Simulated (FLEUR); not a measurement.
**Energy mapping worked by hand: FeClO**

Aim: get Heisenberg couplings of FeClO from the energies of collinear orders, with pencil and paper, and test them on an order left out of the fit.

Method: PBE with U = 4.5 eV on Fe d; all-electron FLAPW, Dirac cores, scalar-relativistic bands, in FLEUR MaX-R8.1.

**1. The starting structure**

The structure is orthorhombic, space group Pmmn (No. 59). The conventional cell has a = 3.302 Å, b = 3.780 Å, c = 7.917 Å, α = 90.00°, β = 90.00°, γ = 90.00°. Nearest to Fe lie 4 O at 1.96 to 2.10 Å and 2 Cl at 2.37 Å. Nearest to Cl lie 2 Fe at 2.37 Å. Nearest to O lie 4 Fe at 1.96 to 2.10 Å. Farther neighbours and most contacts between anions are not listed.

As a file:

```
Fe Cl O
1.0
     3.30200    0.00000    0.00000
     0.00000    3.78000    0.00000
     0.00000    0.00000    7.91700
Fe Cl O
2 2 2
Direct
  0.50000 0.00000 0.11568
  0.00000 0.50000 0.88432
  0.00000 0.00000 0.33003
  0.50000 0.50000 0.66997
  0.00000 0.00000 0.95168
  0.50000 0.50000 0.04832
```

**2. The parallel order**

All energies count from this run. A Hubbard U acts on the open shell, since semilocal functionals spread its electrons too much.

inpgen writes inp.xml from crystal.txt; cutoffs, mixing, functional, smearing and local orbitals are then set in the file. The k list default-1 (kpts.xml, not shown) is a Γ-centred 8×6×4 mesh; where the ranks do not divide the number of points, some are split in two of half the weight.

Input file inp.xml:

```
<?xml version="1.0" encoding="UTF-8" standalone="no"?>
<fleurInput fleurInputVersion="0.39">
   <comment>
      FeClO
   </comment>
   <calculationSetup>
      <cutoffs Kmax="4.4" Gmax="13.2" GmaxXC="13.2" numbands="0"/>
      <scfLoop itmax="120" minDistance="0.0001" maxIterBroyd="15" imix="Anderson" alpha="0.05" precondParam="0.0" spinf="2.0" sdNocoIR="T"/>
      <coreElectrons ctail="T" frcor="F" kcrel="0" coretail_lmax="0"/>
      <xcFunctional name="pbe" relativisticCorrections="F"/>
      <magnetism jspins="2"/>
      <soc l_soc="F" theta="0.0" phi="0.0" spav="F"/>
      <expertModes spex="0" secvar="F"/>
      <geometryOptimization l_f="F" forcealpha="1.0" forcemix="BFGS" epsdisp="0.00001" epsforce="0.00001"/>
      <ldaU l_linMix="F" mixParam="0.05" spinf="1.0"/>
   </calculationSetup>
   <cell>
      <bzIntegration valenceElectrons="58.0" mode="hist" fermiSmearingEnergy="0.00183747">
         <kPointListSelection listName="default-1"/>
         <xi:include xmlns:xi="http://www.w3.org/2001/XInclude" href="kpts.xml"> </xi:include>
      </bzIntegration>
      <xi:include xmlns:xi="http://www.w3.org/2001/XInclude" href="sym.xml"> </xi:include>
      <bulkLattice scale="1.0">
         <bravaisMatrix>
            <row-1>    6.2398756634292001     0.0000000000000000     0.0000000000000000</row-1>
            <row-2>    0.0000000000000000     7.1431647509879994     0.0000000000000000</row-2>
            <row-3>    0.0000000000000000     0.0000000000000000    14.9609617284581979</row-3>
         </bravaisMatrix>
      </bulkLattice>
   </cell>
   <atomSpecies>
      <species name="Iron (Fe) 4.001" element="Fe" atomicNumber="26">
         <mtSphere radius="2.31" gridPoints="763" logIncrement="0.016"/>
         <atomicCutoffs lmax="8" lnonsphr="6"/>
         <electronConfig flipSpins="F">
            <coreConfig>(1s1/2) (2s1/2) (2p1/2) (2p3/2)</coreConfig>
            <valenceConfig>(3s1/2) (3p1/2) (3p3/2) (4s1/2) (3d3/2) (3d5/2)</valenceConfig>
            <stateOccupation state="(3d3/2)" spinUp="2.0" spinDown="0.4"/>
            <stateOccupation state="(3d5/2)" spinUp="3.0" spinDown="0.6"/>
         </electronConfig>
         <energyParameters s="4" p="4" d="3" f="4"/>
         <ldaU l="2" U="4.5" J="0.0" l_amf="F"/>
         <lo type="SCLO" l="0" n="3" eDeriv="0"/>
         <lo type="SCLO" l="1" n="3" eDeriv="0"/>
      </species>
      <species name="Chlorine (Cl)" element="Cl" atomicNumber="17">
         <mtSphere radius="2.05" gridPoints="677" logIncrement="0.017"/>
         <atomicCutoffs lmax="8" lnonsphr="6"/>
         <electronConfig flipSpins="F">
            <coreConfig>(1s1/2) (2s1/2) (2p1/2) (2p3/2)</coreConfig>
            <valenceConfig>(3s1/2) (3p1/2) (3p3/2)</valenceConfig>
            <stateOccupation state="(3p1/2)" spinUp="0.833333" spinDown="0.833333"/>
            <stateOccupation state="(3p3/2)" spinUp="1.666667" spinDown="1.666667"/>
         </electronConfig>
         <energyParameters s="3" p="3" d="3" f="4"/>
      </species>
      <species name="Oxygen (O)" element="O" atomicNumber="8">
         <mtSphere radius="1.31" gridPoints="433" logIncrement="0.024"/>
         <atomicCutoffs lmax="6" lnonsphr="4"/>
         <electronConfig flipSpins="F">
            <coreConfig>(1s1/2)</coreConfig>
            <valenceConfig>(2s1/2) (2p1/2) (2p3/2)</valenceConfig>
            <stateOccupation state="(2p1/2)" spinUp="0.666667" spinDown="0.666667"/>
            <stateOccupation state="(2p3/2)" spinUp="1.333333" spinDown="1.333333"/>
         </electronConfig>
         <energyParameters s="2" p="2" d="3" f="4"/>
      </species>
   </atomSpecies>
   <atomGroups>
      <atomGroup species="Iron (Fe) 4.001">
         <relPos label="                   1">1.000/4.000 -1.000/4.000 .1156800000</relPos>
         <relPos label="                   2">-1.000/4.000 1.000/4.000 -.1156800000</relPos>
         <force calculate="T" relaxXYZ="TTT"/>
      </atomGroup>
      <atomGroup species="Chlorine (Cl)">
         <relPos label="                   3">-1.000/4.000 -1.000/4.000 .3300300000</relPos>
         <relPos label="                   4">1.000/4.000 1.000/4.000 -.3300300000</relPos>
         <force calculate="T" relaxXYZ="TTT"/>
      </atomGroup>
      <atomGroup species="Oxygen (O)">
         <relPos label="                   5">-1.000/4.000 -1.000/4.000 -.0483200000</relPos>
         <relPos label="                   6">1.000/4.000 1.000/4.000 .0483200000</relPos>
         <force calculate="T" relaxXYZ="TTT"/>
      </atomGroup>
   </atomGroups>
   <output dos="F" band="F" slice="F">
      <bandDOS minEnergy="-.5*Htr" maxEnergy="0.5*Htr" sigma="0.015" storeEVData="T"/>
      <plotting iplot="0" polar="F">
         <plot TwoD="T" vec1="  1.0  0.0  0.0" vec2="  0.0  1.0  0.0" vec3="  0.0  0.0  1.0" zero="  0.0  0.0  0.0" file="plot"/>
      </plotting>
      <moessbauerParams electricFieldGradient="F" isomerShift="F" coreHyperfine="F" valenceHyperfine="F"/>
   </output>
</fleurInput>
```

Input file crystal.txt:

```
FeClO
&input film=F cartesian=F /
3.30200000000  0.00000000000  0.00000000000
0.00000000000  3.78000000000  0.00000000000
0.00000000000  0.00000000000  7.91700000000
1.8897261246
1.0 1.0 1.0

6
26 0.50000000000  0.00000000000  0.11568000000 : 4.001
26 0.00000000000  0.50000000000  0.88432000000 : 4.001
17 0.00000000000  0.00000000000  0.33003000000
17 0.50000000000  0.50000000000  0.66997000000
8 0.00000000000  0.00000000000  0.95168000000
8 0.50000000000  0.50000000000  0.04832000000

&kpt div1=8 div2=6 div3=4 gamma=T /
```

On the command line:

```bash
> OMP_NUM_THREADS=1 inpgen -f crystal.txt > inpgen.log  # inp.xml is then edited as shown
> OMP_NUM_THREADS=1 mpirun -n 4 fleur_MPI > fleur.log
```

The program printed:

```text
Welcome to FLEUR        (www.flapw.de)
      MaX-Release 8.1          (www.max-centre.eu)

 ========== k-point set info ==========
 Selected k-point list: default-1
 k-point list type: mesh
 8 x 6 x 4
 Number of k points: 60

 [... set-up left out ...]
 no density matrix found ... skipping LDA+U
 Reset of history
 Iteration:     1   Distance:      20.86143532 me/bohr^3
 Iteration:     2   Distance:      18.59897231 me/bohr^3
 Iteration:     3   Distance:      15.61014841 me/bohr^3
 Iteration:     4   Distance:      10.52904713 me/bohr^3
[...]
[... left out ...]
            <freeEnergy value="-3619.0214388214"/>
            <extrapolationTo0K value="-3619.0214388214"/>
         </totalEnergy>
         [... left out ...]
         <ldaUDensityMatrixConvergence>
            <distance spin="1" distance="0.000000"/>
            <distance spin="2" distance="0.000002"/>
         </ldaUDensityMatrixConvergence>
         <densityConvergence units="me/bohr^3">
            <chargeDensity spin="1" distance="0.0000387212"/>
            <chargeDensity spin="2" distance="0.0000579354"/>
            <overallChargeDensity distance="0.0000812894"/>
            <spinDensity distance="0.0000557108"/>
         </densityConvergence>
      </iteration>
```

The job ended after 1.9 min (4 MPI ranks of AMD EPYC 9R45, shared host; peak memory 0.49 GiB).

Spin moment in the muffin-tin sphere by atom:

```tsv
atom	spin moment in the muffin-tin sphere (μB)
Fe1	4.26
Fe2	4.26
Cl3	0.20
Cl4	0.20
O5	0.33
O6	0.33
```

Numbers from this step:

```
free energy                                                       : -98478.5902 eV
program's band gap on this mesh (in a metal only a level spacing) : 1.553 eV
magnetization                                                     : 10 μB
final state                                                       : ferromagnetic
```

After 23 cycles the largest moment stands at 4.26 μB.

**3. The orders used for the fit**

The other orders were run with the same settings, on meshes that hold the same points. Free energies are divided by the number of Fe atoms; q is in fractions of the reciprocal vectors of the first run's cell.

```tsv
order	atoms	mesh	free energy (eV)	eV per Fe	largest moment (μB)
F ++	6	8×6×4	-98478.5902	-49239.2951	4.26
AF +-	6	8×6×4	-98478.6884	-49239.3442	4.22
AF q=(1/2,0,0) +-+-	12	4×6×4	-196957.3660	-49239.3415	4.22
```

**4. Counting neighbours**

With E = −Σ J e_i·e_j over ordered pairs of unit vectors, turning a neighbour from parallel to opposed costs 2J a Fe atom. So an order lies 2 Σ n J over the parallel one, n being the opposed neighbours in each shell.

```tsv
shell	distance (Å)	neighbours	opposed in AF +-	opposed in AF q=(0,1/2,0) +-+-	opposed in AF q=(1/2,0,0) +-+-
J1	3.11	4	4	2	2
J2	3.30	2	0	0	2
J3	3.78	2	0	2	0
```

Only J1 and J2 are kept.

**5. Solving**

```
2 × 4 × J1 = -49.1 meV    (AF +-)
2 × 2 × J1 + 2 × 2 × J2 = -46.4 meV    (AF q=(1/2,0,0) +-+-)
J1 = -6.14 meV
J2 = -5.46 meV
```

**6. The test**

The couplings now give the orders that were left out:

```
2 × 2 × (-6.14) = -24.6 meV    (AF q=(0,1/2,0) +-+-)
```

The runs themselves:

```tsv
order	atoms	mesh	free energy (eV)	eV per Fe	largest moment (μB)	over the parallel order (meV)	foretold (meV)
AF q=(0,1/2,0) +-+-	12	8×3×4	-196957.7008	-49239.4252	4.18	-130.1	-24.6
```

**7. Summary of results**

| Quantity | Value |
| --- | --- |
| J1 (Fe–Fe at 3.11 Å) | -6.14 meV |
| J2 (Fe–Fe at 3.30 Å) | -5.46 meV |
| largest miss on the orders left out | 106 meV |

In words: The model misses the order left out by 106 meV, 81 % of the largest distance from the parallel order, so it fails: these couplings alone don't describe the crystal. The largest moments of the orders differ by 2.0 % of the greatest. Shells that were dropped are folded into the couplings or show in the miss.

[Logs and program files are shortened in this print: banners, set-up blocks, solver, clock and traceback lines can be left out without a mark of their own.]

[Logs are printed without paths, hosts, clocks, repeated set-up lines and the standing remarks that a program may print on its own settings, such as how far it seeks lower states.]

[Hosts, paths, dates, database ids (printed as entryN), source tags and the programs' standing remarks are cut or masked in the printed files.]

[Where a cell is said to come from a database of computed structures, the database is the Materials Project.]
